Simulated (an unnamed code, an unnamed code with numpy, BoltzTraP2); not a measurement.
# What limits the mobility in BeSe

Wanted: Fröhlich constants, polaron energies and a first estimate of mobilities in BeSe. The cell was relaxed beforehand at this level; its volume lies 0.7 % over that of the starting entry.

Program: the unnamed code. Level of theory: DFT LDA, scalar-relativistic, plane waves, PAW. Results are calculated unless marked as measured.

The database entry behind the starting cell differs from later determinations by our own check (about 1.3 % short), so it need not match the best structure at ambient conditions.

## 1. The structure

The structure is cubic, space group F-43m (No. 216). Conventional cell: a = 5.081 Å, b = 5.081 Å, c = 5.081 Å, α = 90.00°, β = 90.00°, γ = 90.00°. Be has 4 Se at 2.20 Å nearest. Nearest to Se lie 4 Be at 2.20 Å. Farther neighbours and most contacts between anions are not listed.

Coordinates:

```cif
data_structure
_symmetry_space_group_name_H-M 'F-43m'
_symmetry_Int_Tables_number 216
_cell_length_a 5.0815
_cell_length_b 5.0815
_cell_length_c 5.0815
_cell_angle_alpha 90.000
_cell_angle_beta 90.000
_cell_angle_gamma 90.000
_cell_volume 131.21
loop_
_atom_site_label
_atom_site_type_symbol
_atom_site_symmetry_multiplicity
_atom_site_Wyckoff_symbol
_atom_site_fract_x
_atom_site_fract_y
_atom_site_fract_z
_atom_site_occupancy
Be1 Be 4 a 0.00000 0.00000 0.00000 1
Se1 Se 4 c 0.25000 0.25000 0.25000 1
```

## 2. Tight relaxation

The runs that follow take small differences, which need a base closer to rest than an ordinary relaxation gives.

Contents of input.yaml:

```yaml
crystal:
  lattice:
    - [0.0, 2.5407322963, 2.5407322963]
    - [2.5407322963, 0.0, 2.5407322963]
    - [2.5407322963, 2.5407322963, 0.0]
  atoms:
    - { symbol: Be, position: [0.0, 0.0, 0.0] }
    - { symbol: Se, position: [0.75, 0.75, 0.75] }
kpoints:
  mp_grid: { grid: [10, 10, 10] }
hamiltonian:
  xc: lda
scf:
  occupations: { method: fixed }
output:
  forces: true
  stress: true
  eigenvalues: true
relax:
  adjacent_minimum: "off"
  f_tol: 0.001
  max_steps: 60
  cell: { stress_tol: 0.01 }
```

The run is started by

```sh
$ dft run input.yaml --threads 2 --pin off --max-ram 5120MiB --backend cpu --events-out ev --progress --plain --runs-dir out
```

Numbers of over 12 decimals in the logs are rounded to 6 here.

Output:

```text
Engine: dft, aarch64-unknown-linux-gnu
Pseudopotentials: kind: paw
Pseudopotential: Be, paw, valence charge 2, recommended cutoff 420 eV (normal), Be.paw
Pseudopotential: Se, paw, valence charge 16, recommended cutoff 420 eV (normal), Se.paw
Functional definition: SPW92
  exchange = slater_x
  correlation = pw_c
Crystal: 2 atoms, lattice volume = 32.802 Å³
Basis set: ecut = 420 eV, 645 PW (Γ)
[...]
--- Relaxed structure (1 steps of the walk, 1 accepted, 1 SCFs on fresh bases) ---
  F+E_penalty+E_count = -5473.13645021 eV   max|allowed force component| = 1.900e-16 eV/Å   (the final SCF, on the basis selected at the relaxed cell)
  cell:  # Å, volume = 32.8025 Å³
    - [0.0, 2.5407322963, 2.5407322963]
    - [2.5407322963, 0.0, 2.5407322963]
    - [2.5407322963, 2.5407322963, 0.0]
  atoms:
    - { symbol: Be, position: [0.0, 0.0, 0.0] }
    - { symbol: Se, position: [0.750000, 0.750000, 0.750000] }
[key lines of the parts left out:]
SCF converged after 5 iterations
Free energy (F): -5473.136450 eV
Fermi energy:    7.216934 eV
P = ⅓ Tr σ = 0.0011 GPa (0.011 kbar)
```

Elapsed: 2.5 s, on 2 threads of Arm Neoverse V2, shared host; peak memory 0.3 GiB.

Little changed from the start: no atom moved by 0.005 Å and no cell edge by 0.1 %.

This step gave:

```
free energy                         : -5473.1365 eV
pressure                            : 0.001136 GPa
energy per atom                     : -2736.5682 eV
volume per atom                     : 16.40 Å³
VBM k                               : 0, 0, 0
CBM k                               : 0, -0.5, -0.5
gap on the ground-state mesh        : 2.402 eV
direct gap on the ground-state mesh : 4.434 eV
```

## 3. Effective masses

Central differences along 13 directions give the curvature at each extremum. Two step lengths are used, which the caption names.

input.yaml, the sections that differ from step 2:

```yaml
scf:
  occupations: { method: gaussian, width: 0.01 }
  n_extra_bands: 8
output:
  eigenvalues: true
  eigenstates:
    kpoints:
      - [0.0, -0.5, -0.5]
      - [0.0, -0.496765039, -0.496765039]
      - [0.003234961, -0.5, -0.496765039]
      - [0.003234961, -0.496765039, -0.5]
      - [0.002287463, -0.497712537, -0.495425075]
      - [-0.002287463, -0.497712537, -0.5]
      - [0.002287463, -0.495425075, -0.497712537]
      - [-0.002287463, -0.5, -0.497712537]
      [... 98 more points cut here ...]
checkpoint:
  read: start.run
  write: ck
  compress: false
  write_wavefunctions: false
  write_every: 100000
# crystal, kpoints, hamiltonian: as in step 2
# relax: removed
```

Output:

```text
[...]
Crystal: 2 atoms, lattice volume = 32.802 Å³
Basis set: ecut = 420 eV, 645 PW (Γ)
Bands: 17, of which v1, the nominal top of the filled ones, is band 9 counted from 1 (8 counted from 0)
Symmetry: 24 space group operations
[...]
k-points: 47 of 1000 (time reversal used)
[...]
--- Band table (eV; the first three rows and the last of 47) ---
  k-point 0: bands = [... 5 lower, -6.8630, 7.2169, 7.2169, 7.2169, 11.6514, 12.1687, 12.1687, 12.1687, ... 4 higher]
  k-point 1: bands = [... 5 lower, -6.7593, 6.2584, 7.0663, 7.0663, 11.7767, 12.4158, 12.4158, 13.0276, ... 4 higher]
  k-point 2: bands = [... 5 lower, -6.4652, 4.5230, 6.7310, 6.7310, 11.7455, 12.9101, 12.9101, 14.8174, ... 4 higher]
  k-point 46: bands = [... 5 lower, -4.9188, 2.5409, 3.3873, 3.7732, 12.4346, 13.7646, 15.2929, 16.2494, ... 4 higher]
[key lines of the parts left out:]
SCF converged after 2 iterations
Free energy (F): -5473.136450 eV
Fermi energy:    8.417992 eV
```

The job ended after 2.8 s (2 threads; peak memory 0.29 GiB).

This step gave:

```yaml
gap: 2.402 eV
least_direct_gap_at_the_extrema: 4.434 eV
```

Principal masses from central differences at 0.008 and 0.03 1/Å; none where several bands meet, where no mass tensor could be fitted or where the gap at the point is too small for a parabola. Band extrema:

| band | point | k1 | k2 | k3 | valleys in the zone | degeneracy | E - E_VBM (eV) | direct gap there (eV) | m1 (m_e) | m2 (m_e) | m3 (m_e) | DOS mass of one valley (m_e) | conductivity mass (m_e) | non-parabolicity (1/eV) |
| --- | --- | --- | --- | --- | --- | --- | --- | --- | --- | --- | --- | --- | --- | --- |
| conduction | X | 0 | -0.5 | -0.5 | 3 | 1 | 2.402 | 5.199 | 0.258 | 0.258 | 0.833 | 0.381 | 0.335 | - |
| valence | Γ | 0 | 0 | 0 | 1 | 3 | 0 | 4.434 | - | - | - | - | - | - |

The refined gap is 2.402 eV, within a few meV of the value on the ground-state mesh. The valence top is threefold here, which spin–orbit coupling would split.

## 4. Deformation potentials

Levels of different cells share no zero. Differences between bands need none; single edges are taken against the potential at the nuclei and a deep semicore band.

This step: DFT LDA, scalar-relativistic, plane waves, PAW (unnamed code with numpy post-processing).

This step gave:

- bulk modulus: 84 GPa
- conduction volume potential: 0.509 eV, from the deepest semicore band
- valence volume potential: -1.678 eV, from the deepest semicore band
- C11: 138.4 GPa
- C12: 56.8 GPa
- C44: 70.9 GPa
- shear deformation potential b: -1.868 eV (Bir-Pikus, valence band at Γ)
- shear deformation potential d: -4.808 eV (Bir-Pikus, valence band at Γ)
- Ξu of the X valleys: 7.206 eV, Herring-Vogt Xi_u of that conduction valley
- volume deformation potential of the gap: 2.186 eV, dE_gap/dlnV
- pressure coefficient of the gap: -26 meV/GPa

Central differences at +-0.005; hydro per unit volume strain; trig: xy = yz = xz; mean over a degenerate set; potential at the nuclei: smooth potential under a Gaussian of 0.2 Å, mean over atoms; neither reference gives absolute potentials. Deformation, by row:

| strain | band | point | kx (Å⁻¹) | ky (Å⁻¹) | kz (Å⁻¹) | dE/d(strain), from the electrostatic potential at the nuclei (eV) | the same from the deepest semicore band (eV) | lowest branch less the mean (eV) | highest branch less the mean (eV) |
| --- | --- | --- | --- | --- | --- | --- | --- | --- | --- |
| hydro | conduction | X | -1.236 | 0 | 0 | 2.357 | 0.509 | - | - |
| hydro | valence | Γ | 0 | 0 | 0 | 0.17 | -1.678 | 0 | 0 |
| zz | conduction | X | -1.236 | 0 | 0 | -0.045 | -1.894 | - | - |
| zz | conduction | X | 0 | 0 | -1.236 | 7.161 | 5.312 | - | - |
| zz | valence | Γ | 0 | 0 | 0 | 0.171 | -1.678 | -3.736 | 1.868 |
| trig | conduction | X | -1.236 | 0 | 0 | 0.017 | 0.042 | - | - |
| trig | valence | Γ | 0 | 0 | 0 | 0.007 | 0.031 | -16.65 | 8.327 |

One per cent more volume, by uniform scaling, moves the gap of 2.40 eV by +22 meV.

## 5. Zone-centre phonons and dielectric response

Polar scattering is set by the two dielectric constants and the longitudinal optical modes, which linear response at the zone centre gives.

This step: DFT LDA, scalar-relativistic, plane waves, PAW (unnamed code).

input.yaml, the sections that differ from step 3:

```yaml
scf:
  occupations: { method: fixed }
output:
  eigenvalues: true
phonons:
  method: dfpt
  dielectric: true
  rigid_motions: translations
# crystal, kpoints, hamiltonian: as in step 3
# checkpoint: removed
```

Output:

```text
[...]
Crystal: 2 atoms, lattice volume = 32.802 Å³
Basis set: ecut = 420 eV, 645 PW (Γ), exchange–correlation on 50×50×50 points (8 copies of the dense FFT grid, shifted against one another)
Bands: 13, of which v1, the nominal top of the filled ones, is band 9 counted from 1 (8 counted from 0)
[... 1 set-up line as in the run before ...]
k-points: 171 of 1000 (irreducible under 4 space group operations, time reversal used)
[...]
optical modes at Γ + LO–TO along q̂ = [1.0000, 0.0000, 0.0000]:
      ω (cm⁻¹)  modes    IR ((D/Å)²/amu)
[...]
optical modes at Γ + LO–TO along q̂ = [0.0000, 1.0000, 0.0000]:
      ω (cm⁻¹)  modes    IR ((D/Å)²/amu)
        521.99      2            12.5620
        582.45      1             6.2810
  optical modes at Γ + LO–TO along q̂ = [0.0000, 0.0000, 1.0000]:
      ω (cm⁻¹)  modes    IR ((D/Å)²/amu)
        521.99      2            12.5620
        582.45      1             6.2810
[key lines of the parts left out:]
SCF converged after 7 iterations
Free energy (F): -5473.136452 eV
Fermi energy:    7.216935 eV
```

Wall time 33 s (2 threads); peak memory 0.53 GiB; 65 s of CPU time.

Numbers from this step:

```yaml
cbm_k: -0.5, 0, -0.5
gamma_frequencies: 0, 0, 0, 522.0, 522.0, 522.0 cm⁻¹ (negative: imaginary), no LO-TO term
point_group: -43m
```

ε∞:

```
6.12 0.00 0.00
0.00 6.12 0.00
0.00 0.00 6.12
```

ε₀ (ions relaxed, fixed cell):

```
7.61 0.00 0.00
0.00 7.61 0.00
0.00 0.00 7.61
```

Born charge (rows field, columns displacement) (e), principal values of the symmetric part by kind of site:

| atom | atoms with these values | low | middle | high | mean |
| --- | --- | --- | --- | --- | --- |
| Be1 | 1 | 1.48 | 1.48 | 1.48 | 1.48 |
| Se2 | 1 | -1.48 | -1.48 | -1.48 | -1.48 |

In full for Se2:

```
-1.48  0.00  0.00
 0.00 -1.48  0.00
 0.00  0.00 -1.48
```

Transverse modes. Infrared lines, with heights relative to the strongest:

| position (cm⁻¹) | label | IR intensity ((D/A)^2/amu), degenerate modes summed, relative |
| --- | --- | --- |
| 522 | T2 | 100 |

No LO-TO term; unit eigenvectors of the mass-weighted matrix. The modes at Γ (shares of kinetic energy by element, %):

| mode | frequency (cm⁻¹) | symmetry | Be % | Se % |
| --- | --- | --- | --- | --- |
| 1 | 0.0 | T2 | 10 | 90 |
| 2 | 0.0 | T2 | 10 | 90 |
| 3 | 0.0 | T2 | 10 | 90 |
| 4 | 522.0 | T2 | 90 | 10 |
| 5 | 522.0 | T2 | 90 | 10 |
| 6 | 522.0 | T2 | 90 | 10 |

Displacements in mode 5 (522.0 cm⁻¹), the largest set to 1:
```
Be1  0.00  1.00  0.00
Se2  0.00 -0.11  0.00
```

The ions raise the dielectric constant from 6.12 to 7.61, as means over the axes. At Γ itself the modes leave out the LO-TO term; with it the longitudinal polar modes lie above their transverse partners.

## 6. Models fed with these numbers

The masses and dielectric data now enter closed formulas: Feynman's polaron for polar coupling, and, with the potentials and the stiffness, relaxation times for acoustic, polar and impurity scattering.

This step: DFT LDA, scalar-relativistic, plane waves, PAW (unnamed code with numpy post-processing).

Numbers from this step:

```yaml
electron_hydrogenic_level: 78.5 meV, effective-mass donor or acceptor, conductivity mass and static constant
electron_bohr_radius: 12 Å
hole_hydrogenic_level: 116 meV, effective-mass donor or acceptor, conductivity mass and static constant
hole_bohr_radius: 8.14 Å
froehlich_estimate_of_the_gap_shift: -48 meV, zero-point, weak-coupling estimate
wannier_exciton_binding: 72.6, 46.9 meV, with eps_inf and with eps_static
```

Parabolic valleys; elastic rates added, polar scattering with in-scattering (Rode's ladder). Holes at 300 K, model:

| n = N_ionised (cm^-3) | mobility (cm²/Vs) | \|S\| (uV/K) | conductivity (S/cm) | power factor (uW/cm K²) |
| --- | --- | --- | --- | --- |
| 1.00e15 | 591 | 1104 | 0.0947 | 0.115 |
| 1.00e16 | 548 | 909 | 0.878 | 0.726 |
| 1.00e17 | 395 | 722 | 6.33 | 3.3 |
| 1.00e18 | 182 | 543 | 29.2 | 8.63 |
| 1.00e19 | 86.4 | 359 | 138 | 17.8 |
| 1.00e20 | 69.8 | 161 | 1120 | 29 |

Isotropic Froehlich model, one effective LO mode; binding, v, w, mass and radius near 0 K, while the mobility takes v and w at 300 K. Polarons, by row:

| carrier | Froehlich alpha | alpha hw (meV) | Feynman binding energy (meV) | v | w | model mass v²/w² (band masses) | radius (Å) | Hellwarth mobility at 300 K (cm²/Vs) |
| --- | --- | --- | --- | --- | --- | --- | --- | --- |
| electron | 0.273 | 19.7 | 19.8 | 2.97 | 2.91 | 1.04 | 57.9 | 558 |
| hole | 0.392 | 28.3 | 28.6 | 2.99 | 2.9 | 1.06 | 33.5 | 256 |

300 K, model. Mobility, hole, mobility against carriers:

| carriers (cm^-3) | mobility, hole, mobility (cm²/Vs) |
| --- | --- |
| 1.0e15 | 591 |
| 1.0e16 | 548 |
| 1.0e17 | 395 |
| 1.0e18 | 182 |
| 1.0e19 | 86.4 |
| 1.0e20 | 69.8 |

Models at n = N_ionised = 1e16 cm^-3; no intervalley or optical deformation scattering. Table of electron mobility, Hellwarth polaron by temperature:

| temperature (K) | electron mobility, Hellwarth polaron (cm²/Vs) |
| --- | --- |
| 100 | 60000 |
| 150 | 5300 |
| 200 | 1670 |
| 300 | 558 |
| 400 | 328 |
| 500 | 239 |
| 700 | 165 |

Models at n = N_ionised = 1e16 cm^-3; no intervalley or optical deformation scattering. Table of hole mobility by temperature; values in cm²/Vs:

| temperature (K) | Hellwarth polaron | acoustic | polar optical | impurity | total |
| --- | --- | --- | --- | --- | --- |
| 100 | 27600 | 52800 | 2.1e5 | 5930 | 4490 |
| 150 | 2430 | 28700 | 12900 | 9550 | 3590 |
| 200 | 766 | 18700 | 3040 | 13500 | 1820 |
| 300 | 256 | 10200 | 645 | 22300 | 548 |
| 400 | 151 | 6600 | 280 | 32000 | 257 |
| 500 | 110 | 4720 | 168 | 42500 | 158 |
| 700 | 75.9 | 2850 | 95.1 | 65400 | 91.1 |

Formulas: α = (e²/4πε₀ħ)(1/ε∞ − 1/ε₀)√(m/2ħω) with the density-of-states mass of one valley; Feynman's variational v and w at temperature (Ōsaka), with Hellwarth's mobility on the conductivity mass; acoustic rate ∝ D² kT g(E)/C; Brooks–Herring impurities; elastic rates added at each energy, and the polar term solved with its in-scattering on Rode's ladder of energies E ± ħω; hydrogenic level 13.6 eV · m/ε₀² on the conductivity mass. The relaxation-time rows were computed again from the same inputs, since a first pass had left out the in-scattering and read low.

The models took:

| Property | Result |
| --- | --- |
| masses from | DFT LDA, scalar-relativistic, plane waves, PAW  |
| coupling from | DFT LDA, scalar-relativistic, plane waves, PAW  |
| ε∞ | 6.116  |
| ε static | 7.614  |
| LO energy | 72.21 meV, effective (Hellwarth-Biaggio B) |
| longitudinal modulus | 162.4 GPa |
| potential reference | deepest semicore band  |
| electron DOS mass | 0.381 m_e, one valley and band |
| electron conductivity mass | 0.335 m_e |
| electron valleys or bands | 3  |
| hole DOS mass | 0.788 m_e, one valley and band |
| hole conductivity mass | 0.495 m_e |
| hole valleys or bands | 3  |
| hole deformation potential | 1.68 eV (0.5 at least) |

## 7. Summary of results

```json
{"electron polaron": "α = 0.273, binding 19.8 meV, Hellwarth mobility (polar modes) 558 cm²/Vs at 300 K", "hole polaron": "α = 0.392, binding 28.6 meV, Hellwarth mobility (polar modes) 256 cm²/Vs at 300 K", "hole mobility, model, 300 K, 1e17 cm⁻³": "395 cm²/Vs", "electron hydrogenic level": "78.5 meV, effective-mass donor or acceptor, conductivity mass and static constant", "electron bohr radius": "12 Å", "hole hydrogenic level": "116 meV, effective-mass donor or acceptor, conductivity mass and static constant", "hole bohr radius": "8.14 Å", "Fröhlich estimate of the gap shift": "-48 meV, zero-point, weak-coupling estimate", "Wannier exciton binding": "72.6, 46.9 meV, with eps_inf and with eps_static"}
```

The relaxation-time mobilities include in-scattering, computed again from the inputs after a first pass without it. Both carriers couple weakly to the polar modes (α under 1), and a band picture holds. No relaxation-time mobility is given for the electron: the model takes no shear part into its acoustic potential for this edge. The continuum model cannot tell whether a carrier traps itself on a few atoms, as holes do in many halides and oxides. Two models stand side by side: the polaron model dresses the carrier and counts polar modes alone, while the relaxation-time model keeps the bare mass and adds acoustic and impurity scattering, so their mobilities need not agree. Hellwarth's formula also reads low where kT is well under the phonon energy, by about 3kT/2ħω. For holes at 300 K and 1e16 cm⁻³ the polar optical scattering limits the model's mobility. These are closed-form models on parabolic, isotropic bands, good for trends. They leave out intervalley, optical deformation and piezoelectric scattering, so where polar coupling is weak the mobilities can be several times too high, for holes up to ten times. Semilocal functionals usually give gaps that are too small, and light masses that are too light along with them. Spin–orbit coupling is left out, which can shift and split bands of the heavier elements.

[Launcher and loader lines and one remark on files are left out of these logs.]

[Logs are printed without paths, hosts, clocks, repeated set-up lines and the standing remarks that a program may print on its own settings, such as how far it seeks lower states.]

[Hosts, paths, dates, database ids (printed as entryN), source tags and the programs' standing remarks are cut or masked in the printed files.]
